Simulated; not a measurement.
## Optical response of Li2HfF6

What colour and refractive index does Li2HfF6 have at this level of theory?

Method: DFT, r2SCAN, plane-wave PAW, default files, scalar-relativistic, independent-particle optical response without local fields.

### 1. The structure

The structure is trigonal, space group P-31m (No. 162). Conventional cell: a = 4.975 Å, b = 4.975 Å, c = 4.645 Å, α = 90.00°, β = 90.00°, γ = 120.00°. Nearest to Hf lie 6 F at 2.02 Å. Nearest to F lie 1 Hf at 2.02 Å and 2 Li at 2.02 Å. Nearest to Li lie 6 F at 2.02 Å. Farther neighbours and most contacts between anions are not listed.

Coordinates:

```cif
data_structure
_symmetry_space_group_name_H-M 'P-31m'
_symmetry_Int_Tables_number 162
_cell_length_a 4.9748
_cell_length_b 4.9748
_cell_length_c 4.6449
_cell_angle_alpha 90.000
_cell_angle_beta 90.000
_cell_angle_gamma 120.000
_cell_volume 99.55
loop_
_atom_site_label
_atom_site_type_symbol
_atom_site_symmetry_multiplicity
_atom_site_Wyckoff_symbol
_atom_site_fract_x
_atom_site_fract_y
_atom_site_fract_z
_atom_site_occupancy
Hf1 Hf 1 a 0.00000 0.00000 0.00000 1
F1 F 6 k 0.00000 0.67220 0.74460 1
Li1 Li 2 d 0.66667 0.33333 0.50000 1
```

### 2. Ground state and bands

First the ground state: is it a metal or has it a gap?

This step: DFT, r2SCAN, plane-wave PAW, default files, scalar-relativistic, ground state.

The input, input.yaml:

```yaml
crystal:
  lattice:
    - [4.9748, 0.0, 0.0]
    - [-2.4874, 4.3083031787, 0.0]
    - [0.0, 0.0, 4.6449]
  atoms:
    - { symbol: Hf, position: [0.0, 0.0, 0.0] }
    - { symbol: F, position: [0.0, 0.6722, 0.7446] }
    - { symbol: F, position: [0.3278, 0.3278, 0.7446] }
    - { symbol: F, position: [0.6722, 0.0, 0.7446] }
    - { symbol: F, position: [0.3278, 0.0, 0.2554] }
    - { symbol: F, position: [0.6722, 0.6722, 0.2554] }
    - { symbol: F, position: [0.0, 0.3278, 0.2554] }
    - { symbol: Li, position: [0.6666666667, 0.3333333333, 0.5] }
    - { symbol: Li, position: [0.3333333333, 0.6666666667, 0.5] }
kpoints:
  mp_grid: { grid: [6, 6, 5] }
  band_path:
    path:
      - [[0.0, 0.0, 0.0], [0.5, 0.0, 0.0], [0.33333333, 0.33333333, 0.0], [0.0, 0.0, 0.0], [0.0, 0.0, 0.5], [0.5, 0.0, 0.5], [0.33333333, 0.33333333, 0.5], [0.0, 0.0, 0.5]]
      - [[0.5, 0.0, 0.5], [0.5, 0.0, 0.0]]
      - [[0.33333333, 0.33333333, 0.0], [0.33333333, 0.33333333, 0.5]]
    npoints: 5
scf:
  occupations: { method: fermi_dirac, width: 0.05 }
  n_extra_bands: 13
hamiltonian:
  xc: r2scan
  pseudopotentials: { kind: paw }
output:
  forces: true
  stress: true
  populations: true
  write_bands: true
```

The run is started by

```
dft run input.yaml --threads 4 --pin off --max-ram 8192MiB --backend cpu --events-out ev --progress --plain --runs-dir out
```

Numbers of over 12 decimals in the logs are rounded to 6 here.

What it wrote:

```text
scf.n_extra_bands = 13 over 37 filled bands (N_el = 74.0): the run solves 50 bands
Engine: dft, x86_64-unknown-linux-gnu
Pseudopotentials: kind: paw
Pseudopotential: Hf, paw, valence charge 26, recommended cutoff 500 eV (meta_gga), Hf.paw
Pseudopotential: F, paw, valence charge 7, recommended cutoff 500 eV (meta_gga), F.paw
Pseudopotential: Li, paw, valence charge 3, recommended cutoff 500 eV (meta_gga), Li.paw
Functional definition: r2SCAN
  parameter k0 = 0.174
  parameter k1 = 0.065
  parameter a1 = 4.9479
  exchange = r2scan_x(k0 = k0, k1 = k1, a1 = a1)
  correlation = r2scan_c
Crystal: 9 atoms, lattice volume = 99.554 Å³
Basis set: ecut = 500 eV, 2495 PW (Γ), exchange–correlation on 160×160×144 points (64 copies of the dense FFT grid, shifted against one another)
Bands: 50, of which v1, the nominal top of the filled ones, is band 37 counted from 1 (36 counted from 0)
Symmetry: 12 space group operations
Space group: P-31m (ITA 162), of the structure as read, at distance tolerance 4.6e-5 Å
k-points: 27 of 180
Non-local potential: Hf, projectors of the file, l = 0: 3, l = 1: 2, l = 2: 2, l = 3: 3
Non-local potential: F, projectors of the file, l = 0: 2, l = 1: 2, l = 2: 1
Non-local potential: Li, projectors of the file, l = 0: 3, l = 1: 2, l = 2: 1
PAW form: soft (Blöchl's): semilocal exchange-correlation on the pseudo side does not see the compensation charge
PAW frozen core: Hf, regenerated for the run's functional (the file was generated under x = pbe(κ = 0.804, μ = 0.219515), c = pbe(β = 0.066725))
PAW frozen core: F, regenerated for the run's functional (the file was generated under x = pbe(κ = 0.804, μ = 0.219515), c = pbe(β = 0.066725))
PAW one-centre angular grid: Hf, 974 points (default); XC on 160 Gauss nodes
PAW one-centre angular grid: F, 302 points (default); XC on 160 Gauss nodes
PAW one-centre angular grid: Li, 302 points (default); XC on 327 of its mesh's 2665 points in the sphere
Initial density: superposition of atomic densities (neutral atoms: chi_scale 0, normalization atom), corrected by the library's trained network
Initial wavefunctions: pseudopotential atomic-orbital guess
Functional: x = r2scan, c = r2scan; τ floored in thin density (d = 2e-4 eV/Å³)
SCF iter   1: F=—  HF=-21017.760306 eV  |F-HF|=—  |Δ(HF+E_count)|=         —  Δρ=9.18e-3  dr2=7.75e-2  dr2_τ=2.80e-1  ethr=1.77e-3  ⟨swp⟩=5.4  Hψ=4890  notcnv=0  defer=43
preconditioner: auto → Resta (q_TF=auto, 2.597 Å⁻¹)  ε∞=2.9  [insulator: Δε(μ)=8.508 eV  Ē_g=22.230 eV  σ=0.050 eV  W_gap=1.00  n_scr=26 (ndim 8)  ℏωp=30.7 eV  f_vac=0.084  D(μ)=0.00/eV (n_scr^D=0)  ε∞_Penn≈2.9]
SCF iter   2: F=—  HF=-21017.863945 eV  |F-HF|=—  |Δ(HF+E_count)|=   1.04e-1  Δρ=4.07e-3  dr2=8.46e-3  dr2_τ=2.70e-3  ethr=1.05e-4  ⟨swp⟩=2.8  Hψ=2788  notcnv=0  defer=169
SCF iter   3: F=—  HF=-21017.864628 eV  |F-HF|=—  |Δ(HF+E_count)|=   6.83e-4  Δρ=2.15e-3  dr2=1.97e-3  dr2_τ=4.32e-4  ethr=1.14e-5  ⟨swp⟩=2.0  Hψ=1592  notcnv=0  defer=169
SCF iter   4: F=—  HF=-21017.864678 eV  |F-HF|=—  |Δ(HF+E_count)|=   4.94e-5  Δρ=4.30e-4  dr2=1.85e-4  dr2_τ=3.79e-5  ethr=2.66e-6  ⟨swp⟩=2.0  Hψ=1694  notcnv=0  defer=169
SCF iter   5: F=—  HF=-21017.864592 eV  |F-HF|=—  |Δ(HF+E_count)|=   8.57e-5  Δρ=1.47e-4  dr2=1.60e-5  dr2_τ=2.41e-6  ethr=2.51e-7  ⟨swp⟩=2.0  Hψ=2180  notcnv=0  defer=169
SCF iter   6: F=—  HF=-21017.864588 eV  |F-HF|=—  |Δ(HF+E_count)|=   3.91e-6  Δρ=3.06e-5  dr2=1.02e-6  dr2_τ=9.40e-8  ethr=2.17e-8  ⟨swp⟩=2.0  Hψ=2023  notcnv=0  defer=169
SCF iter   7: F=-21017.864588 eV  HF=-21017.864588 eV  |F-HF|=6.78e-9  |Δ(HF+E_count)|=   9.74e-9  Δρ=5.15e-6  dr2=2.45e-8  dr2_τ=2.45e-9  ethr=1.35e-10  ⟨swp⟩=8.5  Hψ=6467  notcnv=0
SCF 1 converged in 7 iterations: F = -21017.864588 eV  dr2 = 2.45e-8
  greatest PAW one-centre occupation: 0.999 electrons in one spin orbital (limit 2), on the Li atom at site 8 (counted from 0), in its partial waves of l = 0
NSCF: frozen V_eff on 48 k-points
SCF converged after 7 iterations
Free energy (F): -21017.864588 eV
Harris-Foulkes:  -21017.864588 eV  (|F-HF|=6.78e-9)
Internal energy: -21017.864588 eV  (E = F + TS)
E sigma→0 (E₀):  -21017.864588 eV
Fermi energy:    6.569910 eV
--- Per-component energies (eV) ---
  E_band       = -694.145453
  E_kinetic    = 1711.509175
  E_local      = -10803.367003  (includes V_loc(G=0)·N_el)
  E_nonlocal   = -876.453592
  E_hartree    = 4625.794496
  E_xc         = -780.206410
  E_vxc        = -1021.349355  (∫ρ·V_xc dr)
  E_paw        = -8213.301581  (= ΣΔE_a)
  E_vpaw       = 975.975849  (= ΣTr[D̂ρ^β])
  E_aug_tail   = 0.005921  (compensation charges beyond the density's cutoff)
  E_vtau       = 67.940397  (kinetic-family band-sum trace: ∫τ·v_τ [+ j·A + Jᵃ·Aᵃ] dr)
  E_ewald      = -6681.978766
  E_core_change = 0.133173  (= ΣΔE_core)
  E_smearing   = -0.000000  (= −TS)
  E_closure    = -0.000000  (closes the sum)
  Σ components = -21017.864588   (vs F -21017.864588, Δ=0.00e0)
--- Forces (eV/Å), atoms counted from 1 ---
  atom   1  Hf    -0.00000000     0.00000000     0.00000000
  atom   2  F     -0.02279571     0.03948333     0.02737711
  atom   3  F     -0.02279571    -0.03948333     0.02737711
  atom   4  F      0.04559142    -0.00000000     0.02737711
  atom   5  F     -0.04559142     0.00000000    -0.02737711
  atom   6  F      0.02279571     0.03948333    -0.02737711
  atom   7  F      0.02279571    -0.03948333    -0.02737711
  atom   8  Li     0.00000000     0.00000000     0.00000000
  atom   9  Li     0.00000000    -0.00000000    -0.00000000
  max |Σ_I F_I| component: 1.04e-17 eV/Å
--- Stress (GPa, compression-positive) ---
       -1.407033      -0.000000      -0.000000
       -0.000000      -1.407033       0.000000
       -0.000000       0.000000      -1.500761
  P = ⅓ Tr σ = -1.4383 GPa (-14.383 kbar)
--- Band table (eV; the first three rows and the last of 27) ---
  k-point 0: bands = [... 33 lower, 2.1359, 2.3557, 2.3557, 2.4307, 11.0023, 11.0083, 11.0083, 11.6838, ... 9 higher]
  k-point 1: bands = [... 33 lower, 2.2273, 2.2273, 2.3420, 2.3420, 10.9861, 10.9861, 11.0568, 12.0975, ... 9 higher]
  k-point 2: bands = [... 33 lower, 2.3326, 2.3326, 2.3569, 2.3569, 10.9490, 10.9490, 11.1498, 13.0058, ... 9 higher]
  k-point 26: bands = [... 33 lower, 1.9748, 2.2387, 2.2901, 2.2901, 10.8283, 10.8283, 10.8383, 14.1206, ... 9 higher]
--- Löwdin populations: 9 sites ---
  site symbol       q [e]
     0     Hf     24.1245
     1      F      7.5370
     2      F      7.5370
     3      F      7.5370
     4      F      7.5370
     5      F      7.5370
     6      F      7.5370
     7     Li      2.2222
     8     Li      2.2222
  spilling = 0.002826 (of n_electrons = 74.000000)
```

Run time: 17 s. Hardware: 4 threads of AMD EPYC (Zen 3), shared host; peak memory 0.76 GiB; 59 s of CPU time.

Reading the cycles: dr2 is the Hartree energy of the density residual (eV), the measure of convergence; HF is the Harris–Foulkes estimate of the energy, which meets the free energy F at convergence.

Numbers from this step:

| Item | Value |
| --- | --- |
| free energy | -21017.8646 eV |
| Fermi energy | 6.570 eV |
| gap by band count | 8.266 eV |
| electrons | 74 |
| symmetry operations | 12 |
| pressure | -1.438 GPa |
| gap on the k-mesh | 8.266 eV |
| volume | 99.55 Å³ |
| gap on the path | 8.266 eV |
| least direct gap on the path | 8.378 eV |

There is a gap, 8.27 eV on the path, so no carriers' term is needed. The cell is left with a pressure of -1.4 GPa and forces up to 0.05 eV/Å, as it stands unrelaxed at this level.

The electronic bands at the labelled points (eV, zero at the Fermi level; v1 is the highest filled band, c1 the lowest empty one):

```
          point     v4     v3     v2     v1    c1    c2    c3    c4
              Γ  -4.43  -4.21  -4.21  -4.14  4.43  4.44  4.44  5.11
0.60 of the way  -4.55  -4.40  -4.26  -4.19  4.24  4.32  4.40  6.14
              M  -4.48  -4.40  -4.29  -4.25  4.13  4.25  4.37  7.00
0.60 of the way  -4.44  -4.31  -4.28  -4.26  4.16  4.24  4.30  7.32
              K  -4.42  -4.28  -4.27  -4.27  4.18  4.25  4.25  7.77
0.40 of the way  -4.51  -4.49  -4.24  -4.21  4.21  4.32  4.34  6.44
              Γ  -4.43  -4.21  -4.21  -4.14  4.43  4.44  4.44  5.11
0.40 of the way  -4.34  -4.34  -4.23  -4.23  4.42  4.42  4.49  5.53
              A  -4.23  -4.23  -4.19  -4.19  4.37  4.37  4.60  6.68
0.40 of the way  -4.35  -4.32  -4.27  -4.23  4.34  4.34  4.56  7.14
              L  -4.46  -4.45  -4.44  -4.37  4.23  4.28  4.51  7.71
0.40 of the way  -4.48  -4.46  -4.42  -4.39  4.24  4.27  4.49  7.69
              H  -4.48  -4.48  -4.44  -4.44  4.26  4.26  4.43  7.73
0.40 of the way  -4.50  -4.40  -4.35  -4.30  4.28  4.31  4.50  7.65
              A  -4.23  -4.23  -4.19  -4.19  4.37  4.37  4.60  6.68
      jump to L  -4.46  -4.45  -4.44  -4.37  4.23  4.28  4.51  7.71
0.40 of the way  -4.50  -4.47  -4.32  -4.25  4.21  4.27  4.45  7.64
              M  -4.48  -4.40  -4.29  -4.25  4.13  4.25  4.37  7.00
      jump to K  -4.42  -4.28  -4.27  -4.27  4.18  4.25  4.25  7.77
0.40 of the way  -4.46  -4.35  -4.24  -4.24  4.24  4.24  4.26  8.11
              H  -4.48  -4.48  -4.44  -4.44  4.26  4.26  4.43  7.73
```

### 3. Spectrum

The spectrum is a sum over vertical transitions between filled and empty bands at the fixed density, so many empty bands are needed.

This step: DFT, r2SCAN, plane-wave PAW, default files, scalar-relativistic, independent-particle optical response without local fields.

input.yaml, the sections that differ from step 2:

```yaml
kpoints:
  mp_grid: { grid: [6, 6, 5] }
scf:
  occupations: { method: fixed }
output:
  optics:
    e_range: [0, 14]
    de: 0.05
    sigma: 0.1
    nscf_kmesh: { grid: [6, 6, 5] }
    bands: { spectra_wanted_up_to: 14 }
# crystal, hamiltonian: as in step 2
```

What it wrote:

```text
[...]
Crystal: 9 atoms, lattice volume = 99.554 Å³
Basis set: ecut = 500 eV, 2495 PW (Γ), exchange–correlation on 160×160×144 points (64 copies of the dense FFT grid, shifted against one another)
Bands: 46, of which v1, the nominal top of the filled ones, is band 37 counted from 1 (36 counted from 0)
Symmetry: 12 space group operations
[...]
k-points: 27 of 180
[...]
SCF iter   1: F=—  HF=-21017.760013 eV  |F-HF|=—  |Δ(HF+E_count)|=         —  Δρ=9.18e-3  dr2=7.77e-2  dr2_τ=2.80e-1  ethr=1.77e-3  ⟨swp⟩=4.0  Hψ=3906  notcnv=0  defer=161
[...]
SCF iter  10: F=-21017.864588 eV  HF=-21017.864588 eV  |F-HF|=1.46e-11  |Δ(HF+E_count)|=  1.46e-11  Δρ=5.52e-8  dr2=2.59e-12  dr2_τ=6.06e-13  ethr=1.00e-12  ⟨swp⟩=8.8  Hψ=5215  notcnv=0
SCF 1 converged in 10 iterations: F = -21017.864588 eV  dr2 = 2.59e-12
[...]
NSCF: frozen V_eff on 27 k-points
[...]
output.optics: what the bands over the 64 summed would add to eps1, eps2 and the energy-loss function is held between a lower and an upper bound (9 Lanczos steps). eps1, eps2 and their loss function (loss_summed_bands) are given on every row as the summed bands alone make them. Along an axis, on a row where the two bounds hold the loss function to about 1 % of the greater of itself and 0.5 % of |1/eps|, its cell (loss_completed) is given, with the completed eps1 and eps2 that it is formed of (a cell that is left empty reads nan in the table and null in the record). The two bounds hold it so along every axis on all 281 rows up to 14.000 eV. [rest of the remark cut]
SCF converged after 10 iterations
Free energy (F): -21017.864588 eV
[...]
Internal energy: -21017.864588 eV  (E = F + TS)
E sigma→0 (E₀):  -21017.864588 eV
Fermi energy:    2.430656 eV
[...]
--- Band table (eV; the first three rows and the last of 27) ---
  k-point 0: bands = [... 33 lower, 2.1359, 2.3557, 2.3557, 2.4307, 11.0023, 11.0083, 11.0083, 11.6839, ... 5 higher]
  k-point 1: bands = [... 33 lower, 2.2273, 2.2273, 2.3420, 2.3420, 10.9861, 10.9861, 11.0568, 12.0975, ... 5 higher]
  k-point 2: bands = [... 33 lower, 2.3326, 2.3326, 2.3570, 2.3570, 10.9490, 10.9490, 11.1498, 13.0059, ... 5 higher]
  k-point 26: bands = [... 33 lower, 1.9748, 2.2387, 2.2901, 2.2901, 10.8283, 10.8283, 10.8383, 14.1206, ... 5 higher]
```

Wall time 2.5 min (4 threads); peak memory 1.6 GiB.

Read-outs, printed or worked out from the files:

- electronic dielectric constant ε∞, mean over x, y and z (by symmetry where fewer were run): 2.335
- absorption onset, first axis (α over 10⁴ cm⁻¹, or the direct gap if that lies higher): 8.378 eV
- main peak of Im epsilon, first axis: 9.045 eV
- least direct gap on the mesh: 8.378 eV
- bands summed: 64
- spectra valid up to: 24.97 eV
- program's estimate of the k-sum error in Im epsilon: 0.17 %
- electrons in the f-sum: 26.60

The Im ε has structure finer than the step of the table below, so its rows give means over 0.5 eV, whole bins alone (the curve runs from 0 to 14 eV). Peaks (eV: height): E ∥ x or y 9.05: 4.61, 13.25: 3.18; E ∥ z 8.60: 3.79, 12.70: 3.37.

Im ε against photon energy; means over each step:

```
photon energy (eV)  E ∥ x or y    E ∥ z
               7.5           0        0
               8.0      4.1e-5  0.00227
               8.5        1.02     2.13
               9.0        4.06     3.06
               9.5        1.98     1.97
              10.0        1.25     1.49
              10.5       0.996     1.11
              11.0       0.902    0.908
              11.5        1.04    0.987
              12.0        1.21     1.04
              12.5        2.26     2.45
              13.0        2.92     3.22
              13.5        2.89     2.83
```

(Continued in part 2 of 2.)

[Logs are printed without paths, hosts, clocks, repeated set-up lines and the standing remarks that a program may print on its own settings, such as how far it seeks lower states.]

[Hosts, paths, dates, database ids (printed as entryN), source tags and the programs' standing remarks are cut or masked in the printed files.]
